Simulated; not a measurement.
# CeAg (Pm-3m): following an unstable mode

Aim: this structure of CeAg (Pm-3m) is to be tested for unstable modes, and one is followed downhill.

Calculated with an electronic-structure code; DFT PBEsol, scalar-relativistic, plane waves, PAW.

In doubt: a part-filled 4f shell, where there is one, can sit in one of many states, so energies may not be the lowest and differences between runs may mislead; derivatives with an open 4f shell can jump between states, which bears on forces and vibrations.

## Step 1: The structure

It takes space group Pm-3m (No. 221, cubic). Conventional cell: a = 3.653 Å, b = 3.653 Å, c = 3.653 Å, α = 90.00°, β = 90.00°, γ = 90.00°. Nearest to Ce lie 8 Ag at 3.16 Å. Nearest to Ag lie 8 Ce at 3.16 Å. Farther neighbours are not listed.

## Step 2: The dispersion

The cell comes from relaxations at this level that are not shown. Stability and thermal properties need the whole zone. Linear response on a 4×4×4 q mesh gives force constants as far as a supercell of that size would.

input.yaml

```yaml
crystal:
  lattice:
    - [3.6533761017, 0.0, 0.0]
    - [0.0, 3.6533761017, 0.0]
    - [0.0, 0.0, 3.6533761017]
  atoms:
    - { symbol: Ce, position: [0.5, 0.5, 0.5], spin: 0.93 }
    - { symbol: Ag, position: [0.0, 0.0, 0.0] }
kpoints:
  mp_grid: { grid: [12, 12, 12] }
hamiltonian:
  xc: pbesol
scf:
  occupations: { method: gaussian, width: 0.15 }
output:
  eigenvalues: true
  populations: true
magnetization:
  spin_polarized: true
phonons:
  method: dfpt
  qmesh: [4, 4, 4]
  temperatures: { t_max: 1000, t_step: 50 }
  qpath:
    path:
      - [[0.0, 0.0, 0.0], [0.0, 0.5, 0.0], [0.5, 0.5, 0.0], [0.0, 0.0, 0.0], [0.5, 0.5, 0.5], [0.0, 0.5, 0.0]]
      - [[0.5, 0.5, 0.5], [0.5, 0.5, 0.0]]
    npoints: 10
```

On the command line:

```
> dft run input.yaml --threads 8 --pin off --max-ram 14336MiB --backend cpu --events-out ev --progress --plain --runs-dir out
```

Numbers of over 12 decimals in the logs are rounded to 6 here.

What it wrote:

```text
Warning: where an SCF of this run starts from atoms to list the orders of its open shells, Ce (site 0, from 0) starts with 0.97 μB on its 4f shell, in the place of the 0.93 μB that the deck gives it: an open f shell starts with all that it can hold by Hund's first rule. To start from spheres of the given moment, type scf.initial_density.shell_occupations: []
Ce: projections on atomic orbitals take those of the free atom [Kr 4d10] 4f1 5s2 5p6 5d1 6s2, of charge +0.00 (hamiltonian.pseudopotentials.projection_atoms); the dataset's partial waves leave at most 1.4e-5 of an orbital's norm unspanned inside its sphere
band count auto-derived: 26 (N_el = 31.0; filled up to band 16; 20 by the electrons, moments and atoms)
Engine: dft, aarch64-unknown-linux-gnu
Pseudopotentials: kind: paw
Pseudopotential: Ce, paw, valence charge 12, recommended cutoff 420 eV (normal), Ce.paw
Pseudopotential: Ag, paw, valence charge 19, recommended cutoff 420 eV (normal), Ag.paw
Functional definition: PBEsol
  exchange = pbesol_x
  correlation = pbesol_c
Crystal: 2 atoms, lattice volume = 48.762 Å³
Basis set: ecut = 420 eV, 949 PW (Γ), exchange–correlation on 50×50×50 points (8 copies of the dense FFT grid, shifted against one another)
Bands: 26, of which v1, the nominal top of the filled ones, is band 16 counted from 1 (15 counted from 0)
Symmetry: 48 space group operations
Space group: Pm-3m (ITA 221), of the structure as read, at distance tolerance 3.7e-5 Å
Magnetic group: BNS 221.92 (UNI 1594), of the structure as read, at distance tolerance 3.7e-5 Å
k-points: 84 of 1728
Non-local potential: Ce, projectors of the file, l = 0: 3, l = 1: 2, l = 2: 2, l = 3: 3
Non-local potential: Ag, projectors of the file, l = 0: 3, l = 1: 2, l = 2: 2, l = 3: 1
PAW form: soft (Blöchl's): semilocal exchange-correlation on the pseudo side does not see the compensation charge
PAW frozen core: Ce, regenerated for the run's functional, and the local potential with it (the file was generated under x = pbe(κ = 0.804, μ = 0.219515), c = pbe(β = 0.066725))
PAW frozen core: Ag, regenerated for the run's functional, and the local potential with it (the file was generated under x = pbe(κ = 0.804, μ = 0.219515), c = pbe(β = 0.066725))
PAW one-centre angular grid: Ce, 590 points (default); XC on 64 Gauss nodes
PAW one-centre angular grid: Ag, 590 points (default); XC on 64 Gauss nodes
Initial density: superposition of atomic densities (chi_scale 0.1, normalization cell, long waves kept (reshape's long-wave potential 0.00 eV rms))
Starting moments: Σ|m| = 0.93 μB on 1 of 2 sites
Initial wavefunctions: pseudopotential atomic-orbital guess
Functional: x = pbesol(κ = 0.804, μ = 0.123457), c = pbesol(β = 0.046)
SCF 1 converged in 13 iterations: F = -14007.059772 eV  dr2 = 1.06e-8
  greatest PAW one-centre occupation: 1.001 electrons in one spin orbital (limit 2), on the Ag atom at site 1 (counted from 0), in its partial waves of l = 0
a single point of the input's cell can leave the moments in the input for a lower state (scf.lower_state_search): this run first made a single point of its cell. This run's own SCFs start from the density of the state that the single point found, with the moments in the input. The single point stayed on the moments in the input.
Initial density: read from a saved state, or passed on in memory by an earlier SCF of this step, an earlier step, the calling program or the single point that the run made first
Stability of the state it starts from, as read at its close in the collinear treatment: not read negative (Ritz values of 1 − χ₀K, real part plus size of imaginary part, from 0.57 to 0.63, by its mixing steps under the symmetry group of the SCF that read it); its run was given moments
Starting moments: Σ|m| = 0.93 μB on 1 of 2 sites; this step starts from the density that it was given
iter 1 solved again at ethr=5.33e-10 eV; its pass at ethr=3.10e-3 eV (dr2=1.65e-7 eV) is discarded
SCF iter   1: F=—  HF=-14007.059772 eV  |F-HF|=—  |Δ(HF+E_count)|=         —  Δρ=4.82e-7 (↑3.86e-7 ↓4.82e-7)  dr2=2.13e-10  dr2_m=2.77e-11  M=1.012 μB ∫|m|=1.016 μB  β_m=0.65  ethr=5.33e-10  ⟨swp⟩=5.2  Hψ=35795  notcnv=0
preconditioner: auto → Kerker (q_TF=auto, 2.530 Å⁻¹)  [metal: Δε(μ)=0.001 eV  Ē_g=9.146 eV  σ=0.150 eV  W_gap=0.01  n_scr=18 (ndim 8)  ℏωp=24.4 eV  f_vac=0.004  D(μ)=7.96/eV (n_scr^D=122)]
spin=Collinear: Kerker preconditioning applied to the charge; magnetization (m = ρ↑ − ρ↓) channel mixes plain (no charge-response kernel on spin).
SCF iter   2: F=—  HF=-14007.059772 eV  |F-HF|=—  |Δ(HF+E_count)|=   1.48e-7  Δρ=1.68e-7 (↑1.68e-7 ↓1.56e-7)  dr2=5.10e-11  dr2_m=1.85e-12  M=1.012 μB ∫|m|=1.016 μB  β_m=0.51  ethr=1.00e-12  ⟨swp⟩=2.7  Hψ=7519  notcnv=0
SCF iter   3: F=—  HF=-14007.059772 eV  |F-HF|=—  |Δ(HF+E_count)|=  1.09e-11  Δρ=1.38e-7 (↑1.38e-7 ↓9.14e-8)  dr2=2.20e-11  dr2_m=1.33e-12  M=1.012 μB ∫|m|=1.016 μB  β_m=0.75  ethr=1.00e-12  ⟨swp⟩=1.0  Hψ=4368  notcnv=0
SCF iter   4: F=—  HF=-14007.059772 eV  |F-HF|=—  |Δ(HF+E_count)|=  2.36e-11  Δρ=5.01e-8 (↑5.01e-8 ↓3.28e-8)  dr2=2.50e-12  dr2_m=1.61e-13  M=1.012 μB ∫|m|=1.016 μB  β_m=0.82  ethr=1.00e-12  ⟨swp⟩=1.1  Hψ=4394  notcnv=0
SCF iter   5: F=-14007.059772 eV  HF=-14007.059772 eV  |F-HF|=5.46e-12  |Δ(HF+E_count)|=  5.46e-12  Δρ=1.01e-7 (↑1.01e-7 ↓1.32e-8)  dr2=5.89e-12  dr2_m=9.60e-13  M=1.012 μB ∫|m|=1.016 μB  ethr=1.00e-12  ⟨swp⟩=4.4  Hψ=17186  notcnv=0
SCF 2 converged in 5 iterations: F = -14007.059772 eV  dr2 = 5.89e-12
iter 1 solved again at ethr=1.72e-9 eV; its pass at ethr=3.10e-3 eV (dr2=5.34e-7 eV) is discarded
SCF iter   1: F=—  HF=-14007.059772 eV  |F-HF|=—  |Δ(HF+E_count)|=         —  Δρ=3.42e-7 (↑3.42e-7 ↓8.69e-8)  dr2=8.99e-11  dr2_m=7.42e-12  M=1.012 μB ∫|m|=1.016 μB  β_m=0.30  ethr=1.72e-9  ⟨swp⟩=4.8  Hψ=33965  notcnv=0
spin=Collinear: Kerker preconditioning applied to the charge; magnetization (m = ρ↑ − ρ↓) channel mixes plain (no charge-response kernel on spin).
SCF iter   2: F=—  HF=-14007.059772 eV  |F-HF|=—  |Δ(HF+E_count)|=   1.57e-7  Δρ=7.63e-7 (↑7.63e-7 ↓8.00e-8)  dr2=3.28e-10  dr2_m=5.68e-11  M=1.012 μB ∫|m|=1.016 μB  β_m=0.30  ethr=1.00e-12  ⟨swp⟩=3.0  Hψ=8405  notcnv=0
SCF iter   3: F=—  HF=-14007.059772 eV  |F-HF|=—  |Δ(HF+E_count)|=  1.82e-11  Δρ=2.31e-7 (↑2.31e-7 ↓3.01e-8)  dr2=3.14e-11  dr2_m=4.89e-12  M=1.012 μB ∫|m|=1.016 μB  β_m=0.65  ethr=1.00e-12  ⟨swp⟩=1.0  Hψ=4368  notcnv=0
SCF iter   4: F=-14007.059772 eV  HF=-14007.059772 eV  |F-HF|=0.00e0  |Δ(HF+E_count)|=    0.00e0  Δρ=3.21e-8 (↑3.21e-8 ↓1.00e-8)  dr2=8.69e-13  dr2_m=6.21e-14  M=1.012 μB ∫|m|=1.016 μB  ethr=1.00e-12  ⟨swp⟩=2.2  Hψ=10407  notcnv=0
SCF 3 converged in 4 iterations: F = -14007.059772 eV  dr2 = 8.69e-13
phonons: the bands overlap, so this run is a metal and interpolates without the dipole-dipole term. If the crystal is really an insulator or semiconductor, its LO-TO splitting is missing
NSCF: frozen V_eff on 84 k-points
NSCF: frozen V_eff on 196 k-points
DFPT response loops at q = (0, 0, 0) (fractional): preconditioner auto → Kerker (q_TF=auto, 2.530 Å⁻¹) (partly filled bands, converged f_vac=0.004); β = 1.00, the filter's whole step (`scf.mixing.beta` (0.30) is not read by the response loops under this deck's `scf.mixing.preconditioner`; to damp them name `kerker` or `kerker_dos`, under which they read `scf.mixing.beta`, and type it under 1.00, their step now; both keys bind the ground state too); Broyden in place of MSR1
NSCF: frozen V_eff on 1176 k-points
DFPT response loops at q = (0, 0, 0.25) (fractional): mixed as the last ones told, above
NSCF: frozen V_eff on 686 k-points
DFPT response loops at q = (0, 0, -0.5) (fractional): mixed as the last ones told, above
NSCF: frozen V_eff on 2016 k-points
DFPT response loops at q = (0, 0.25, 0.25) (fractional): mixed as the last ones told, above
NSCF: frozen V_eff on 1176 k-points
DFPT response loops at q = (0, 0.25, -0.5) (fractional): mixed as the last ones told, above
NSCF: frozen V_eff on 686 k-points
DFPT response loops at q = (0, -0.5, -0.5) (fractional): mixed as the last ones told, above
NSCF: frozen V_eff on 1872 k-points
DFPT response loops at q = (0.25, 0.25, 0.25) (fractional): mixed as the last ones told, above
NSCF: frozen V_eff on 2016 k-points
DFPT response loops at q = (0.25, 0.25, -0.5) (fractional): mixed as the last ones told, above
NSCF: frozen V_eff on 1176 k-points
DFPT response loops at q = (0.25, -0.5, -0.5) (fractional): mixed as the last ones told, above
NSCF: frozen V_eff on 392 k-points
DFPT response loops at q = (-0.5, -0.5, -0.5) (fractional): mixed as the last ones told, above
SCF converged after 5 iterations
Magnetization: 1.0125 μB (16.0062 up, 14.9938 down)
Absolute magnetization: 1.0185 μB (∫|ρ↑−ρ↓|, with the PAW one-centre terms)
Spin contamination: 0.0092 ħ² per cell (⟨S²⟩ above its minimum at these occupations)
Per-site moments (μB) at R_I (Å): [(0.844463, 1.305116), (0.015633, 1.305116)]
Free energy (F): -14007.059772 eV
Harris-Foulkes:  -14007.059772 eV  (|F-HF|=5.46e-12)
Internal energy: -14006.970206 eV  (E = F + TS)
E sigma→0 (E₀):  -14007.014989 eV
Entropy (-TS):   -0.089566 eV (-44.783 meV/atom)
Fermi energy:    14.934098 eV
--- Per-component energies (eV) ---
  E_band       = -289.116262
  E_kinetic    = 896.533982
  E_local      = -3178.359939  (includes V_loc(G=0)·N_el)
  E_nonlocal   = 44.224956
  E_hartree    = 1403.063457
  E_xc         = -404.803957
  E_vxc        = -480.763946  (∫ρ·V_xc dr)
  E_paw        = -9223.782196  (= ΣΔE_a)
  E_vpaw       = -376.878513  (= ΣTr[D̂ρ^β])
  E_aug_tail   = 0.000282  (compensation charges beyond the density's cutoff)
  E_ewald      = -3544.395826
  E_core_change = 0.549035  (= ΣΔE_core)
  E_smearing   = -0.089566  (= −TS)
  E_closure    = -0.000000  (closes the sum)
  Σ components = -14007.059772   (vs F -14007.059772, Δ=0.00e0)
--- Band table (eV; the first three rows and the last of 168) ---
  k-point 0 ↑: bands = [... 12 lower, 10.1317, 10.1317, 15.0233, 15.0233, 15.1090, 15.1090, 15.1090, 15.1105, ... 6 higher]
  k-point 1 ↑: bands = [... 12 lower, 10.1291, 10.1354, 14.9863, 15.0090, 15.1162, 15.1162, 15.1197, 15.1199, ... 6 higher]
  k-point 2 ↑: bands = [... 12 lower, 10.1230, 10.1456, 14.8990, 14.9867, 15.1297, 15.1384, 15.1384, 15.1458, ... 6 higher]
  k-point 83 ↓: bands = [... 12 lower, 10.6113, 13.1370, 13.1370, 13.1370, 14.6502, 15.6657, 15.6657, 15.6657, ... 6 higher]
--- Phonons (Γ-DFPT): 2 representative perturbations + reference (Σ response iterations 6) ---
  ASR residual: 1.186e-4 → 0.000e0 eV/Å²; symmetrization residual: 1.232e-5 eV/Å²
  ASR residual per site (eV/Å²): 6.99e-5 1.19e-4
  Γ frequencies (cm⁻¹): 0.00 0.00 0.00 110.19 110.19 110.19
--- Phonons (arbitrary-q DFPT): 10 irreducible q on the 4×4×4 mesh ---
  q = [0.0000, 0.0000, 0.0000] (star 1, of the zone-centre solve; hermiticity 9.06e-6, symmetrization 1.02e-11): -0.00 -0.00 0.00 110.19 110.19 110.19
  q = [0.0000, 0.0000, 0.2500] (star 6, 4 solved perturbations in 1848 linear systems a pass and spin channel, the states on 588 of 1728 k-point pairs; hermiticity 7.78e-6, symmetrization 2.80e-12): 39.15 39.15 53.07 98.60 103.09 103.09
  q = [0.0000, 0.0000, -0.5000] (star 3, 4 solved perturbations in 1078 linear systems a pass and spin channel, the states on 343 of 1728 k-point pairs; hermiticity 2.05e-13, symmetrization 5.13e-13): 70.11 70.11 75.39 84.62 84.62 93.37
  q = [0.0000, 0.2500, 0.2500] (star 12, 4 solved perturbations in 3108 linear systems a pass and spin channel, the states on 1008 of 1728 k-point pairs; hermiticity 1.09e-5, symmetrization 2.12e-12): -29.32 52.07 65.19 88.38 96.58 112.16
  q = [0.0000, 0.2500, -0.5000] (star 12, 6 solved perturbations on 588 of 1728 k-point pairs; hermiticity 1.22e-5, symmetrization 1.78e-13): -33.37 33.50 67.63 84.31 105.62 112.47
  q = [0.0000, -0.5000, -0.5000] (star 3, 4 solved perturbations in 1078 linear systems a pass and spin channel, the states on 343 of 1728 k-point pairs; hermiticity 1.69e-5, symmetrization 1.90e-13): -51.10 -51.10 66.58 83.39 117.19 117.19
  q = [0.2500, 0.2500, 0.2500] (star 8, 2 solved perturbations on 936 of 1728 k-point pairs; hermiticity 8.23e-6, symmetrization 7.78e-12): 29.80 29.80 40.79 99.98 103.55 103.55
  q = [0.2500, 0.2500, -0.5000] (star 12, 4 solved perturbations in 3108 linear systems a pass and spin channel, the states on 1008 of 1728 k-point pairs; hermiticity 8.21e-6, symmetrization 2.99e-12): -25.21 34.30 66.85 82.44 103.20 110.86
  q = [0.2500, -0.5000, -0.5000] (star 6, 4 solved perturbations in 1848 linear systems a pass and spin channel, the states on 588 of 1728 k-point pairs; hermiticity 1.85e-5, symmetrization 3.42e-13): 14.55 14.55 61.06 82.22 109.27 109.27
  q = [-0.5000, -0.5000, -0.5000] (star 1, 2 solved perturbations on 196 of 1728 k-point pairs; hermiticity 1.48e-13, symmetrization 7.58e-12): 73.98 73.98 73.98 89.29 89.29 89.29
  sum rule: each row above includes the acoustic sum rule's correction from the zone centre's row sums; it moved no ω² by more than (0.55 cm⁻¹)²
  mesh force constants: q→R imaginary residual 4.91e-18; ASR residual 1.186e-4 → 0.000e0 eV/Å²; symmetrization residual 1.332e-15 eV/Å²
  interpolated dispersion: 62 rows × 6 modes
  density of states and harmonic sums: on the 20×20×20 q-mesh, interpolated from the force constants of a 4×4×4 supercell (no non-analytic term)
  largest difference from the sums on the solved wave vectors: F 1.32e-2 eV, S 1.94e-5 and C_V 6.20e-6 eV/K
  zero-point energy: 0.025217 eV/cell   skipped modes (ω ≤ 0): 207, of them read as no rigid motion or as one in doubt: 204 (7.748e-1 modes/cell left out, lowest -51.10 cm⁻¹)   left out of the sums: 1.29e-1 of the cell's modes: C_V's classical limit lies that fraction below 3 k_B per atom; for a crystal, a wire or a layer, F and S can be off by more, and a phonons.interpolated_qmesh denser along its periods is the remedy for the sampling
--- Löwdin populations: 2 sites ---
  site symbol       q [e]    m [muB]
     0     Ce     12.3417     1.0080
     1     Ag     18.5362    -0.0053
  spilling = 0.003937 (of n_electrons = 31.000000)
```

Wall time 9.2 min (8 threads of Arm Neoverse V2, shared host); peak memory 5.6 GiB.

Reading the cycles: dr2 is the Hartree energy of the density residual (eV), the measure of convergence; HF is the Harris–Foulkes estimate of the energy, which meets the free energy F at convergence.

This step gave:

```
magnetization                                           : 1.012 μB
absolute magnetization                                  : 1.018 μB
site moments                                            : 0.8445, 0.01563 μB
volume per atom                                         : 24.38 Å³
gap on the k-mesh                                       : 0 eV
sum-rule residual before enforcement                    : 1.19e-4 eV/Å²
lowest frequency on the path                            : -51.10 cm⁻¹
point group                                             : m-3m
highest frequency on the path or at a solved wavevector : 117.2 cm⁻¹
highest optical mode at the zone centre (no LO-TO term) : 110.2 cm⁻¹
lowest optical zone-centre mode                         : 110.2 cm⁻¹
lowest mode on the q mesh (acoustic modes at Γ apart)   : -51.1 cm⁻¹
```

Frequencies (cm⁻¹) solved at each irreducible wavevector; negative means imaginary. Frequencies by wavevector, by row:

```
q in reciprocal lattice units  star  mode 1  mode 2  mode 3  mode 4  mode 5  mode 6
                        0 0 0     1       0       0       0   110.2   110.2   110.2
                     0 0 0.25     6    39.1    39.1    53.1    98.6   103.1   103.1
                     0 0 -0.5     3    70.1    70.1    75.4    84.6    84.6    93.4
                  0 0.25 0.25    12   -29.3    52.1    65.2    88.4    96.6   112.2
                  0 0.25 -0.5    12   -33.4    33.5    67.6    84.3   105.6   112.5
                  0 -0.5 -0.5     3   -51.1   -51.1    66.6    83.4   117.2   117.2
               0.25 0.25 0.25     8    29.8    29.8    40.8     100   103.5   103.5
               0.25 0.25 -0.5    12   -25.2    34.3    66.8    82.4   103.2   110.9
               0.25 -0.5 -0.5     6    14.6    14.6    61.1    82.2   109.3   109.3
               -0.5 -0.5 -0.5     1      74      74      74    89.3    89.3    89.3
```

Interpolated from a 4×4×4 q mesh. Phonon branches along the path, in cm⁻¹:

```csv
point,branch 1,branch 2,branch 3,branch 4,branch 5,branch 6
Γ,0,0,0,110,110,110
halfway,39,39,53,99,103,103
X,70,70,75,85,85,93
halfway,-33,34,68,84,106,112
M,-51,-51,67,83,117,117
halfway,-29,52,65,88,97,112
Γ,0,0,0,110,110,110
halfway,30,30,41,100,104,104
R,74,74,74,89,89,89
halfway,-25,34,67,82,103,111
X,70,70,75,85,85,93
jump to R,74,74,74,89,89,89
halfway,14,14,61,82,109,109
M,-51,-51,67,83,117,117
```

The phonon branches as a text plot (rows in cm⁻¹):

```
    114 |           ************                    **        ***
    107 |***      ***     *    *************      *** **    **
    100 |   **   * *       ****     *   *****    *** ** *  *
     93 |    **** *        **  *       *    *****      * **
     86 |      ************  **      **         *   *******  ****
     79 |       **                               ***    ** **
     72 |     ******          *      **      **** **   *****
     65 |    * * ** *******  *         *    **  *   ****    *  **
     58 |     *            **  *                 *      *    **
     51 |   *      *         *      *      *     *    *    *
     44 |    *             ** *         *   *     *  *
     37 |   *                  **        **        **  *    *
     30 |  *      *                     *         *
     23 | **                    ** *   * ***
     16 | *                          **               *      *
      9 |*                *      * **
      1 |                         *
     -6 |                        *
    -13 |          **           *                  *
    -20 |                     **
    -27 |                    *                      **
    -34 |            *     **
    -41 |           * *  **                                   *
    -48 |            *****                                     **
         Γ      X      M          Γ            R        X|R     M
```

Symmetry leaves 10 wavevectors to solve. The lowest mode among them, the acoustic zeros apart, lies at q = (0, -0.5, -0.5) and is imaginary, 51.1i cm⁻¹, so the energy falls along it.

[end of part 1 of 3]

[Logs are printed without paths, hosts, clocks, repeated set-up lines and the standing remarks that a program may print on its own settings, such as how far it seeks lower states.]

[Hosts, paths, dates, database ids (printed as entryN), source tags and the programs' standing remarks are cut or masked in the printed files.]
